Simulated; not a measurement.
**Li_Zn in ZnO (P6_3mc), charge −1**

How does the lattice of ZnO (P6_3mc) respond to Li_Zn at charge −1, and which states lie at the filling edge? The model is a cell of 72 host atoms with 1 Zn taken out and 1 Li put in.

Main program and level: unnamed code; plane-wave PAW DFT, PBE; relaxation and single points of a defect supercell at fixed charge in a uniform background.

## Step 1: The starting structure

The cell holds 72 atoms: 35 Zn, 36 O and 1 Li. Cell: a = 9.840 Å, b = 9.840 Å, c = 10.588 Å, α = 90.0°, β = 90.0°, γ = 120.0°. It derives from ZnO (space group P6_3mc). Nearest the centre at fractional (0.444, 0.556, 0.001): Li34 at 0.00 Å, O16 at 2.00 Å, O48 at 2.00 Å, O40 at 2.00 Å, O35 at 2.01 Å, Zn13 at 3.25 Å, Zn45 at 3.25 Å, Zn9 at 3.25 Å. The cell carries charge −1.

As a file:

```xyz
72
Lattice="9.8399 0.0000 0.0000 -4.9199 8.5216 0.0000 0.0000 0.0000 10.5879" Properties=species:S:1:pos:R:3 pbc="T T T"
Zn    1.6400    0.9468    2.6547
Zn    0.0000    1.8937    0.0077
O     0.0000    1.8937    2.0146
O     1.6400    0.9468    4.6616
Zn    1.6400    0.9468    7.9487
Zn    0.0000    1.8937    5.3017
O     0.0000    1.8937    7.3085
O     1.6400    0.9468    9.9555
Zn    0.0000    3.7874    2.6547
Zn   -1.6400    4.7342    0.0077
O    -1.6400    4.7342    2.0146
O     0.0000    3.7874    4.6616
Zn    0.0000    3.7874    7.9487
Zn   -1.6400    4.7342    5.3017
O    -1.6400    4.7342    7.3085
O     0.0000    3.7874    9.9555
Zn   -1.6400    6.6279    2.6547
Zn   -3.2800    7.5747    0.0077
O    -3.2800    7.5747    2.0146
O    -1.6400    6.6279    4.6616
Zn   -1.6400    6.6279    7.9487
Zn   -3.2800    7.5747    5.3017
O    -3.2800    7.5747    7.3085
O    -1.6400    6.6279    9.9555
Zn    4.9199    0.9468    2.6547
Zn    3.2800    1.8937    0.0077
O     3.2800    1.8937    2.0146
O     4.9199    0.9468    4.6616
Zn    4.9199    0.9468    7.9487
Zn    3.2800    1.8937    5.3017
O     3.2800    1.8937    7.3085
O     4.9199    0.9468    9.9555
Zn    3.2800    3.7874    2.6547
Li    1.6400    4.7342    0.0077
O     1.6400    4.7342    2.0146
O     3.2800    3.7874    4.6616
Zn    3.2800    3.7874    7.9487
Zn    1.6400    4.7342    5.3017
O     1.6400    4.7342    7.3085
O     3.2800    3.7874    9.9555
Zn    1.6400    6.6279    2.6547
Zn    0.0000    7.5747    0.0077
O     0.0000    7.5747    2.0146
O     1.6400    6.6279    4.6616
Zn    1.6400    6.6279    7.9487
Zn    0.0000    7.5747    5.3017
O     0.0000    7.5747    7.3085
O     1.6400    6.6279    9.9555
Zn    8.1999    0.9468    2.6547
Zn    6.5599    1.8937    0.0077
O     6.5599    1.8937    2.0146
O     8.1999    0.9468    4.6616
Zn    8.1999    0.9468    7.9487
Zn    6.5599    1.8937    5.3017
O     6.5599    1.8937    7.3085
O     8.1999    0.9468    9.9555
Zn    6.5599    3.7874    2.6547
Zn    4.9199    4.7342    0.0077
O     4.9199    4.7342    2.0146
O     6.5599    3.7874    4.6616
Zn    6.5599    3.7874    7.9487
Zn    4.9199    4.7342    5.3017
O     4.9199    4.7342    7.3085
O     6.5599    3.7874    9.9555
Zn    4.9199    6.6279    2.6547
Zn    3.2800    7.5747    0.0077
O     3.2800    7.5747    2.0146
O     4.9199    6.6279    4.6616
Zn    4.9199    6.6279    7.9487
Zn    3.2800    7.5747    5.3017
O     3.2800    7.5747    7.3085
O     4.9199    6.6279    9.9555
```

The host's dielectric constants go in as inputs: (5.21, 5.21, 5.27) for the electrons alone, (10.46, 10.46, 11.47) with the ions, from a response run on this crystal (DFPT, PBE) at that run's own cell.

The cell's shortest repeat is 9.8 Å.

## Step 2: Relaxing the atoms, PBE

Random displacements of about 0.03 Å break the site symmetry at the start, so that the relaxation can reach a distorted minimum if there is one. Forces are taken at the zone centre alone. The cell holds 1 electron more than the neutral one, with a uniform background that keeps it neutral on the whole.

File qm1.relax_smeared/input.yaml:

```yaml
crystal:
  lattice:
    - [3.27996292, 0.0, 0.0]
    - [-1.63998146, 2.84053121, 0.0]
    - [0.0, 0.0, 5.29396839]
  atoms:
    - { symbol: Zn, position: [0.66666667, 0.33333333, 0.50145862] }
    - { symbol: Zn, position: [0.33333333, 0.66666667, 0.00145862] }
    - { symbol: O, position: [0.33333333, 0.66666667, 0.38054138] }
    - { symbol: O, position: [0.66666667, 0.33333333, 0.88054138] }
  supercell: [3, 3, 2]
  defects: [{ substitution: { at: 33, symbol: Li } }]
total_charge: -1
basis:
  ecutwfc: 420
  xc_grid: 2
hamiltonian:
  xc: pbe
  pseudopotentials: { kind: paw, paw: { folder: soft_1 } }
kpoints:
  mp_grid: { grid: [1, 1, 1] }
scf:
  occupations: { method: fermi_dirac, width: 0.01 }
  max_iter: 60
output:
  forces: true
  charged_corrections:
    epsilon: [5.21, 5.21, 5.27]
    static_epsilon: [10.46, 10.46, 11.47]
relax:
  f_tol: 0.008
  max_steps: 80
  random_displacement: { amplitude: 0.03, seed: 5 }
checkpoint:
  write: "../qm1.relax_smeared.run"
  compress: false
  write_wavefunctions: true
  write_every: 100000
```

Run with:

```console
$ dft run input.yaml --threads 4 --pin off --max-ram 7536MiB --backend cpu --events-out ev --progress --plain --runs-dir out
```

Numbers of over 12 decimals in the logs are rounded to 6 here.

Output:

```text
[... repeated set-up lines and file paths are left out, and long positions are rounded to six places ...]
Engine: dft, aarch64-unknown-linux-gnu
Pseudopotentials: kind: paw
Pseudopotential: Zn, paw, valence charge 12, recommended cutoff 420 eV (normal), soft_1/Zn.paw
Pseudopotential: O, paw, valence charge 6, recommended cutoff 420 eV (normal), soft_1/O.paw
Pseudopotential: Li, paw, valence charge 3, recommended cutoff 420 eV (normal), soft_1/Li.paw
Functional definition: PBE
  parameter kappa = 0.804
  parameter beta = 0.066725
  exchange = pbe_x(kappa = kappa, mu = beta*pi^2/3)
  correlation = pbe_c(beta = beta)
Crystal: 72 atoms, lattice volume = 887.815 Å³
Basis set: ecut = 420 eV, 17399 PW (Γ), exchange–correlation on 144×144×144 points (8 copies of the dense FFT grid, shifted against one another)
Bands: 392, of which v1, the nominal top of the filled ones, is band 320 counted from 1 (319 counted from 0)
Symmetry: 1 space group operations
k-points: 1
Non-local potential: Zn, projectors of the file, l = 0: 2, l = 1: 2, l = 2: 3, l = 3: 1
Non-local potential: O, projectors of the file, l = 0: 2, l = 1: 2, l = 2: 1
Non-local potential: Li, projectors of the file, l = 0: 3, l = 1: 2, l = 2: 1
PAW form: soft (Blöchl's): semilocal exchange-correlation on the pseudo side does not see the compensation charge
PAW one-centre angular grid: Zn, 590 points (default); XC on 64 Gauss nodes
PAW one-centre angular grid: O, 110 points (default); XC on 64 Gauss nodes
PAW one-centre angular grid: Li, 110 points (default); XC on 96 Gauss nodes
Initial density: superposition of atomic densities (chi_scale 0.1, normalization cell, long waves kept (reshape's long-wave potential 0.24 eV rms))
Initial wavefunctions: pseudopotential atomic-orbital guess
Functional: x = pbe(κ = 0.804, μ = 0.219515), c = pbe(β = 0.066725)
SCF iter   1: F=—  HF=-136817.656607 eV  |F-HF|=—  |Δ(HF+E_count)|=         —  Δρ=1.03e-1  dr2=5.04e1  ethr=3.10e-3  ⟨swp⟩=5.0  Hψ=1556  notcnv=0  defer=48
preconditioner: auto → Resta (q_TF=auto, 2.583 Å⁻¹)  ε∞=6.5  [insulator: Δε(μ)=1.108 eV  Ē_g=13.479 eV  σ=0.010 eV  W_gap=1.00  n_scr=242 (ndim 8)  ℏωp=31.5 eV  f_vac=0.001  D(μ)=0.00/eV (n_scr^D=0)  ε∞_Penn≈6.5]
SCF iter   2: F=—  HF=-136804.455538 eV  |F-HF|=—  |Δ(HF+E_count)|=    1.32e1  Δρ=2.32e-2  dr2=4.31e0  ethr=3.10e-3  ⟨swp⟩=2.0  Hψ=743  notcnv=0  defer=63
SCF iter   3: F=—  HF=-136802.846238 eV  |F-HF|=—  |Δ(HF+E_count)|=    1.61e0  Δρ=1.74e-2  dr2=2.63e0  ethr=6.74e-4  ⟨swp⟩=2.0  Hψ=743  notcnv=0  defer=63
SCF iter   4: F=—  HF=-136802.718177 eV  |F-HF|=—  |Δ(HF+E_count)|=   1.28e-1  Δρ=7.26e-3  dr2=3.50e-1  ethr=4.11e-4  ⟨swp⟩=2.0  Hψ=621  notcnv=0  defer=63
SCF iter   5: F=—  HF=-136802.837475 eV  |F-HF|=—  |Δ(HF+E_count)|=   1.19e-1  Δρ=1.83e-3  dr2=4.29e-2  ethr=5.46e-5  ⟨swp⟩=2.0  Hψ=727  notcnv=0  defer=63
SCF iter   6: F=—  HF=-136802.842229 eV  |F-HF|=—  |Δ(HF+E_count)|=   4.75e-3  Δρ=9.06e-4  dr2=5.39e-3  ethr=6.70e-6  ⟨swp⟩=2.0  Hψ=658  notcnv=0  defer=63
SCF iter   7: F=—  HF=-136802.846149 eV  |F-HF|=—  |Δ(HF+E_count)|=   3.92e-3  Δρ=7.41e-4  dr2=2.77e-3  ethr=8.42e-7  ⟨swp⟩=2.0  Hψ=658  notcnv=0  defer=63
SCF iter   8: F=—  HF=-136802.844991 eV  |F-HF|=—  |Δ(HF+E_count)|=   1.16e-3  Δρ=1.86e-4  dr2=2.26e-4  ethr=4.32e-7  ⟨swp⟩=2.0  Hψ=612  notcnv=0  defer=63
SCF iter   9: F=—  HF=-136802.846120 eV  |F-HF|=—  |Δ(HF+E_count)|=   1.13e-3  Δρ=3.89e-5  dr2=1.74e-5  ethr=3.53e-8  ⟨swp⟩=2.0  Hψ=649  notcnv=0  defer=63
SCF iter  10: F=-136802.846123 eV  HF=-136802.846123 eV  |F-HF|=2.88e-7  |Δ(HF+E_count)|=   2.85e-6  Δρ=1.15e-5  dr2=1.47e-6  ethr=2.50e-10  ⟨swp⟩=3.0  Hψ=1347  notcnv=0
SCF 1 converged in 10 iterations: F = -136802.846123 eV  dr2 = 1.47e-6
  greatest PAW one-centre occupation: 1.000 electrons in one spin orbital (limit 2), on the Li atom at site 33 (counted from 0), in its partial waves of l = 0
relax step   1: F+E_penalty+E_count = -136802.84612276 eV  Δ(F+E_penalty+E_count) = +0.000e0 eV  max|allowed force component| = 9.049e-1 eV/Å  Δτ_max = 0.0000 Å  (10 SCF iters, dr2 threshold 1.60e-6 eV, accepted)
[... the SCF cycles and remarks between the steps are left out from here to the last step ...]
relax step   2: F+E_penalty+E_count = -136803.19866213 eV  Δ(F+E_penalty+E_count) = -3.525e-1 eV  max|allowed force component| = 5.225e-1 eV/Å  Δτ_max = 0.0334 Å  (6 SCF iters, dr2 threshold 5.12e-5 eV, accepted)
relax step   3: F+E_penalty+E_count = -136803.39967569 eV  Δ(F+E_penalty+E_count) = -2.010e-1 eV  max|allowed force component| = 5.452e-2 eV/Å  Δτ_max = 0.0450 Å  (7 SCF iters, dr2 threshold 1.71e-5 eV, accepted)
relax step   4: F+E_penalty+E_count = -136803.40160944 eV  Δ(F+E_penalty+E_count) = -1.934e-3 eV  max|allowed force component| = 4.885e-2 eV/Å  Δτ_max = 0.0162 Å  (7 SCF iters, dr2 threshold 1.86e-7 eV, accepted)
relax step   5: F+E_penalty+E_count = -136803.40250653 eV  Δ(F+E_penalty+E_count) = -8.971e-4 eV  max|allowed force component| = 7.074e-3 eV/Å  Δτ_max = 0.0141 Å  (7 SCF iters, dr2 threshold 1.49e-7 eV, accepted)
iter 1 solved again at ethr=2.01e-11 eV; its pass at ethr=3.10e-3 eV (dr2=1.29e-7 eV) is discarded
SCF iter   1: F=—  HF=-136803.401580 eV  |F-HF|=—  |Δ(HF+E_count)|=         —  Δρ=6.40e-6  dr2=1.38e-7  ethr=2.01e-11  ⟨swp⟩=2.0  Hψ=1406  notcnv=0  defer=63
SCF iter   2: F=—  HF=-136803.402507 eV  |F-HF|=—  |Δ(HF+E_count)|=   9.27e-4  Δρ=2.83e-6  dr2=4.09e-8  ethr=1.00e-11  ⟨swp⟩=2.0  Hψ=1646  notcnv=0
SCF iter   3: F=-136803.402507 eV  HF=-136803.402507 eV  |F-HF|=7.25e-9  |Δ(HF+E_count)|=   2.94e-9  Δρ=1.64e-6  dr2=1.64e-8  ethr=6.40e-12  ⟨swp⟩=2.0  Hψ=1254  notcnv=0
SCF 6 converged in 3 iterations: F = -136803.402507 eV  dr2 = 1.64e-8
relax step   6: F+E_penalty+E_count = -136803.40250654 eV  Δ(F+E_penalty+E_count) = -1.327e-8 eV  max|allowed force component| = 7.080e-3 eV/Å  Δτ_max = 0.0000 Å  (3 SCF iters, accepted)
NSCF: frozen V_eff on 1 k-points
the band table was solved once a step of the walk had ended and its energy, with any forces and stress, was formed, with the checks that follow a solve (1364 applications of the Hamiltonian). They found nothing against the state; [...]
SCF converged after 3 iterations
Free energy (F): -136803.402507 eV
Harris-Foulkes:  -136803.402507 eV  (|F-HF|=7.25e-9)
Internal energy: -136803.402507 eV  (E = F + TS)
E sigma→0 (E₀):  -136803.402507 eV
Fermi energy:    6.954693 eV
--- Per-component energies (eV) ---
  E_band       = 709.238545
  E_kinetic    = 11192.568640
  E_local      = -79847.353833  (includes V_loc(G=0)·N_el)
  E_nonlocal   = 30770.994448
  E_hartree    = 30036.470219
  E_xc         = -5299.798817
  E_vxc        = -5045.113953  (∫ρ·V_xc dr)
  E_paw        = -72402.660882  (= ΣΔE_a)
  E_vpaw       = -16434.808577  (= ΣTr[D̂ρ^β])
  E_aug_tail   = 0.018229  (compensation charges beyond the density's cutoff)
  E_ewald      = -51253.640510
  E_smearing   = -0.000000  (= −TS)
  E_closure    = -0.000000  (closes the sum)
  E_deformation_potential = -13.450634  (in the stress; not in F)
  Σ components = -136803.402507   (vs F -136803.402507, Δ=0.00e0)
--- Forces (eV/Å), atoms counted from 1 ---
  atom   1  Zn    -0.00022533    -0.00079472     0.00089416
  atom   2  Zn    -0.00022918     0.00007022     0.00018120
  [... 6 atoms left out ...]
  atom   9  Zn     0.00059856     0.00034406    -0.00096030
  [... 3 atoms left out ...]
  atom  13  Zn    -0.00135405    -0.00110829     0.00101099
  [... 2 atoms left out ...]
  atom  16  O     -0.00087721    -0.00008652    -0.00441609
  [... 17 atoms left out ...]
  atom  34  Li     0.00013955     0.00001154    -0.00276548
  atom  35  O     -0.00008615    -0.00042422     0.00707218
  [... 1 atom left out ...]
  atom  37  Zn     0.00160051    -0.00060521     0.00158430
  [... 2 atoms left out ...]
  atom  40  O      0.00081025    -0.00043412    -0.00422712
  atom  41  Zn    -0.00017501    -0.00128677    -0.00070594
  [... 3 atoms left out ...]
  atom  45  Zn    -0.00007987     0.00127931     0.00097236
  [... 2 atoms left out ...]
  atom  48  O      0.00023339     0.00082467    -0.00473251
  [... 24 atoms left out ...]
  max |Σ_I F_I| component: 5.77e-4 eV/Å
--- Charged-cell corrections in eV (Makov–Payne, q = -1.000 e, ε = [10.460, 10.460, 11.470]) ---
  F (periodic)     = -136803.402507  (uncorrected; the corrections below are reported, never added to it)
  E_corr1          = +0.197995  (monopole, q²α_M/2ε̄L, of the cell on which ε is isotropic)
  F Makov-Payne    = -136803.204512  (F + E_corr1; no measured alignment; for a localised charge, not one spread in a band: unchecked)
  no potential alignment in this run, which stands beside a crystal: run the host's input off dft write-host-input, and read the two finished runs by dft place-levels (neither reads a slab, a wire or a sheet, whose cell leaves a vacuum)
--- Band table (eV) ---
  k-point 0: bands = ["-36.0381", "-11.2551", "-10.9341", "-10.9008", [... 384 left out ...] "15.3431", "15.3432", "15.4811", "15.4812"]
--- Relaxed structure (6 steps of the walk, 6 accepted, 0 SCFs on fresh bases) ---
  F+E_penalty+E_count = -136803.40250654 eV   max|allowed force component| = 7.080e-3 eV/Å
  atoms:
    - { symbol: Zn, position: [0.222540, 0.111731, 0.249917] }
    - { symbol: Zn, position: [0.114062, 0.226794, -0.000465] }
    [... 6 atoms left out ...]
    - { symbol: Zn, position: [0.226608, 0.446556, 0.247017] }
    [... 3 atoms left out ...]
    - { symbol: Zn, position: [0.224380, 0.445453, 0.755311] }
    [... 2 atoms left out ...]
    - { symbol: O, position: [0.222067, 0.444286, 0.940324] }
    [... 17 atoms left out ...]
    - { symbol: Li, position: [0.444406, 0.555464, 5.5144819307045796e-6] }
    - { symbol: O, position: [0.444421, 0.555483, 0.189702] }
    [... 1 atom left out ...]
    - { symbol: Zn, position: [0.554418, 0.445456, 0.755291] }
    [... 2 atoms left out ...]
    - { symbol: O, position: [0.555572, 0.444295, 0.940308] }
    - { symbol: Zn, position: [0.553329, 0.773293, 0.247030] }
    [... 3 atoms left out ...]
    - { symbol: Zn, position: [0.554425, 0.775495, 0.755324] }
    [... 2 atoms left out ...]
    - { symbol: O, position: [0.555574, 0.777802, 0.940337] }
    [... 24 atoms left out ...]
```

Elapsed: 44 s, on 4 threads of Arm Neoverse V2, shared host; peak memory 1.4 GiB; 2.8 min of CPU time.

Relaxation path:

| step | energy less that of the first step (eV) | largest force component (eV/Å) |
| --- | --- | --- |
| 1 | 0.0000 | 0.9049 |
| 2 | -0.3525 | 0.5225 |
| 3 | -0.5536 | 0.0545 |
| 4 | -0.5555 | 0.0488 |
| 5 | -0.5564 | 0.0071 |
| 6 | -0.5564 | 0.0071 |

The atoms that moved most (Å, from the sites as typed, ahead of the random displacement, the mean shift of all atoms taken out):

| atom | dx | dy | dz | length |
| --- | --- | --- | --- | --- |
| Zn45 | 0.000 | -0.019 | 0.052 | 0.056 |
| Zn13 | 0.016 | 0.009 | 0.052 | 0.056 |
| Zn37 | -0.016 | 0.009 | 0.052 | 0.055 |
| Zn9 | 0.033 | 0.019 | -0.036 | 0.052 |
| Zn33 | -0.033 | 0.019 | -0.035 | 0.052 |
| Zn41 | 0.000 | -0.037 | -0.035 | 0.052 |
| Zn58 | -0.038 | -0.014 | -0.009 | 0.041 |
| Zn26 | -0.006 | 0.040 | -0.009 | 0.041 |

The largest force component ends at 0.0071 eV/Å, within the tolerance of 0.008 eV/Å. The energy fell by 0.56 eV, counted from the randomly displaced start.

Neighbours of Li34 at the end:

| atom | distance (Å) |
| --- | --- |
| O48 | 1.997 |
| O16 | 1.997 |
| O40 | 1.997 |
| O35 | 2.008 |
| Zn45 | 3.198 |
| Zn13 | 3.198 |
| Zn37 | 3.198 |
| Zn9 | 3.207 |
| Zn33 | 3.207 |
| Zn41 | 3.207 |
| Zn10 | 3.242 |
| Zn26 | 3.242 |
| Zn58 | 3.242 |
| Zn42 | 3.242 |
| Zn66 | 3.242 |
| Zn2 | 3.242 |

[end of part 1 of 2]

[Logs are printed without paths, hosts, clocks, repeated set-up lines and the standing remarks that a program may print on its own settings, such as how far it seeks lower states.]

[Hosts, paths, dates, database ids (printed as entryN), source tags and the programs' standing remarks are cut or masked in the printed files.]

[A defect's name tells the site on which it was built; relaxed atoms can leave that site.]

[For some hosts the program warned that the k-mesh of the response run may be too coarse for force constants and the static dielectric constant; such warnings are not shown here.]
